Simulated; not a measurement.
# Strain and stress shifts of the E′ Raman line in tungsten-carbide-type TaN from two LDA strain series

A Raman line can serve as a strain gauge for a thin film, provided one knows how the line answers to strain in the plane and to strain along the normal. For hexagonal TaN of the tungsten-carbide type the line is the E′ mode, in which the light nitrogen atoms move in the basal plane against the heavy tantalum. Two computed strain series fix its two deformation potentials. These should then predict the shift under hydrostatic pressure and give the shift for each GPa of stress in a c-plane film. My first attempt at the pressure shift contains an error, which is left standing where it arose and put right further on.

## Why two potentials are enough

At the zone centre the two sublattices move rigidly against each other. For an in-plane relative displacement $\mathbf u$ and reduced mass $\mu$,

$$\mu\,\ddot u_i=-\sum_j K_{ij}u_j ,\qquad i,j=x,y .$$

As long as the threefold axis survives, $K_{ij}=K\delta_{ij}$. The pair then has a single frequency, with $\omega^2=K/\mu=(K_{xx}+K_{yy})/2\mu$.

The first approximation is to expand this mean to first order in the strain:

$$\delta(\omega^2)=\sum_{kl}A_{kl}\,\varepsilon_{kl}.$$

The trace of $K$ does not change when the crystal is turned by 120° about c, so the symmetric tensor $A$ must not change either. Under that turn $(A_{xz},A_{yz})$ rotates as a plane vector by 120°, and $(A_{xx}-A_{yy},\,2A_{xy})$ rotates by 240°. A vector that such a rotation leaves unchanged is zero. Hence $A_{xx}=A_{yy}$, the off-diagonal terms vanish, and

$$\delta(\omega^2)=A_{xx}(\varepsilon_{xx}+\varepsilon_{yy})+A_{zz}\varepsilon_{zz}.$$

The second approximation is $\delta(\omega^2)\approx2\omega_0\Delta\omega$, valid for shifts small beside $\omega_0$. With $a=A_{xx}/2\omega_0$ and $b=A_{zz}/2\omega_0$,

$$\Delta\omega=a\,(\varepsilon_{xx}+\varepsilon_{yy})+b\,\varepsilon_{zz}.$$

Strain has no unit, so $a$ and $b$ are in cm⁻¹. Both atoms sit on sites fixed by symmetry, and no internal coordinate adds to the response.

## The two series

| quantity | symbol | value | unit | origin |
| --- | --- | --- | --- | --- |
| frequency at rest | $\omega_0$ | 543.74 | cm⁻¹ | computed [1] |
| pressure of the withheld run | $P^*$ | 8.029 | GPa | computed [1] |
| its strain along a | $\varepsilon_{xx}^*$ | −0.7160 | % | computed [1] |
| its strain along c | $\varepsilon_{zz}^*$ | −0.5790 | % | computed [1] |
| nominal setting of that run (volume ratio) | $x^*$ | 0.98 | – | imposed in the run |
| shift read from a spectrum | $\Delta\omega$ | 1 | cm⁻¹ | chosen condition |

[1] Computed: unnamed code, plane waves and PAW, LDA, linear response at the zone centre, on cells relaxed at the same level.

On the biaxial path the plane is strained and c relaxes freely. On the uniaxial path c is strained and the plane relaxes.

Rows at ±1 % on the two paths (computed: unnamed code, plane waves and PAW, LDA, linear response at the zone centre, on cells relaxed at the same level):

| path | ε_xx (%) | ε_zz (%) | σ (GPa, tension +) | ω (cm⁻¹) |
| --- | --- | --- | --- | --- |
| biaxial | −1.000 | 0.398 | −8.968 | 555.08 |
| biaxial | 1.000 | −0.373 | 8.295 | 531.67 |
| uniaxial | 0.189 | −1.000 | −8.523 | 551.42 |
| uniaxial | −0.182 | 1.000 | 8.120 | 535.03 |

Subtracting the row at −1 % from the row at +1 % removes $\omega_0$ and most of the curvature. With $X$ for the change of $\varepsilon_{xx}+\varepsilon_{yy}$, $Z$ for that of $\varepsilon_{zz}$, and division by 100 to turn per cent into plain strain:

$$X_1=\frac{2\,[1.000-(-1.000)]}{100}=0.04000,\qquad Z_1=\frac{-0.373-0.398}{100}=-0.007710$$

$$X_2=\frac{2\,(-0.182-0.189)}{100}=-0.007420,\qquad Z_2=\frac{1.000-(-1.000)}{100}=0.02000$$

$$\Delta_1=531.67-555.08=-23.41\ \text{cm}^{-1},\qquad \Delta_2=535.03-551.42=-16.39\ \text{cm}^{-1}$$

## Solving for the potentials

The law holds on each path:

$$aX_1+bZ_1=\Delta_1,\qquad aX_2+bZ_2=\Delta_2 .$$

Multiplying the first equation by $Z_2$, the second by $Z_1$, and subtracting removes $b$. Multiplying the second by $X_1$, the first by $X_2$, and subtracting removes $a$. Both results carry the same determinant:

$$\det=X_1Z_2-X_2Z_1=0.04000\times0.02000-(-0.007420)(-0.007710)=7.428\times10^{-4}$$

$$a=\frac{\Delta_1Z_2-\Delta_2Z_1}{\det}=\frac{(-23.41)(0.02000)-(-16.39)(-0.007710)}{7.428\times10^{-4}}=-800.4\ \text{cm}^{-1}$$

$$b=\frac{X_1\Delta_2-X_2\Delta_1}{\det}=\frac{(0.04000)(-16.39)-(-0.007420)(-23.41)}{7.428\times10^{-4}}=-1116\ \text{cm}^{-1}$$

Both are negative: stretching the crystal in either direction softens the mode.

## The shift under pressure, first attempt

The cell under hydrostatic pressure took no part in the fit. Its strain is −0.7160 % in the plane and −0.5790 % along c. Each potential multiplies its strain:

$$\Delta\omega^*=\frac{(-800.4)(-0.7160)+(-1116)(-0.5790)}{100}=12.2\ \text{cm}^{-1}$$

Before this is trusted, the same expression should return the biaxial rows from which the potentials were made. There the in-plane strain changes by 0.02 and $\varepsilon_{zz}$ by −0.00771. The two parts are about −16 and +9 cm⁻¹, together −7 cm⁻¹, but the rows differ by −23.41 cm⁻¹. The expression is wrong.

## The missing in-plane strain

The potential $a$ belongs to $\varepsilon_{xx}+\varepsilon_{yy}$, and I had given it $\varepsilon_{xx}$ alone. The two are equal here, so the in-plane term must be doubled. The biaxial parts then become about −32 and +9 cm⁻¹, and the rows are recovered. The volume of the compressed cell agrees: a ratio of 0.98 requires the three strains to add up to about −2 %, which they do only if the in-plane one is counted twice.

The corrected prediction is

$$\Delta\omega^*=\frac{2(-800.4)(-0.7160)+(-1116)(-0.5790)}{100}=\frac{1146+646.2}{100}=17.9\ \text{cm}^{-1}$$

Spread over the pressure of that cell, this gives

$$k_P=\frac{\Delta\omega^*}{P^*}=\frac{17.9}{8.029}=2.23\ \text{cm}^{-1}/\text{GPa}.$$

## The c-plane film

A film is free to relax along its normal, which is the condition of the biaxial path. With tension positive,

$$k_\sigma=\frac{\Delta_1}{\sigma_2-\sigma_1}=\frac{-23.41}{8.295-(-8.968)}=-1.36\ \text{cm}^{-1}/\text{GPa}.$$

A line found 1 cm⁻¹ above its unstressed position therefore stands for

$$\sigma=\frac{1.000}{-1.36}=-0.735\ \text{GPa},\qquad \varepsilon_{xx}=\frac{1.000\times[1.000-(-1.000)]}{-23.41}=-0.0854\ \%,$$

which is compression. The film coefficient is smaller in size than the pressure coefficient because c expands when the plane is compressed, and the $b$ term then works against the $a$ term. Using $k_P$ for a film would give only about 0.6 of the true stress.

The rows also show how straight the response is. On the uniaxial path the line lies about 7.7 cm⁻¹ above $\omega_0$ at −1 % and about 8.7 cm⁻¹ below it at +1 %. A straight line through $\omega_0$ thus misses by about 0.5 cm⁻¹ at this strain.

## How far to trust the numbers

| quantity | model | reference value | unit | model less reference |
| --- | --- | --- | --- | --- |
| shift under hydrostatic stress | 17.9 | 17.8 (a) | cm⁻¹ | +0.10 (+0.6 %) |

(a) Full calculation of the withheld run, as in [1].

The reference is a full linear-response calculation of the compressed cell at the same LDA level. The two values differ by about 0.1 cm⁻¹, which is closer than the half wavenumber just found would promise for other strains of this size. The agreement supports the linear law with two potentials; it cannot vouch for LDA, which both sides share.

For the film that matters. For a given shift per strain, $k_\sigma$ varies inversely with the biaxial stiffness, so an error of LDA in the stiffness passes straight into it. The coefficient should be calibrated on a film of known stress before it is used as a gauge.

The zero of the gauge needs a measured, unstressed sample of the same composition. The computed $\omega_0$ is a harmonic, adiabatic value for a metal at its static LDA volume, and an error of a few cm⁻¹ in it would pass for a few GPa of stress.

When the in-plane strain is unequal in two directions the E′ pair splits, and the law then gives only the mean shift of the two lines. In the strained cells used here the full calculation keeps the pair degenerate.

## A neighbouring quantity

Thermal expansion also keeps the threefold axis. Putting the expansions along a and c into the same law gives the part of the line's drift on heating that comes from the change of cell alone. Set against a measured drift, it would test whether expansion accounts for the softening or whether the coupling of the mode to other phonons and to the electrons has a large share.

Wall times in the study that this comes from, which may hold more runs than are used here (LDA, TaN, 2 atoms, cutoff 420 eV), on shared hosts:

| run | k-mesh | hardware | runs | wall time |
| --- | --- | --- | --- | --- |
| cell relaxation | 9×9×8 | 4 threads of Arm Neoverse V2 | 1 | 2.5 s |
| cell relaxation | 18×18×14 | 4 threads of Arm Neoverse V2 | 1 | 7.4 s |
| cell relaxation | 18×18×16 | 4 threads of Arm Neoverse V2 | 17 | 7.8 to 32 s each |
| DFPT phonons | 18×18×16 | 4 threads of Arm Neoverse V2 | 17 | 19 to 22 s each |
| cell relaxation | 9×9×8 | 4 threads of Arm Neoverse V1 | 1 | 4.5 s |
| cell relaxation | 18×18×14 | 4 threads of Arm Neoverse V1 | 1 | 11 s |
| cell relaxation | 18×18×16 | 4 threads of Arm Neoverse V1 | 10 | 11 to 20 s each |
| DFPT phonons | 18×18×16 | 4 threads of Arm Neoverse V1 | 10 | 27 to 29 s each |

[Starting structures of one or more of these runs were taken from the Crystallography Open Database.]
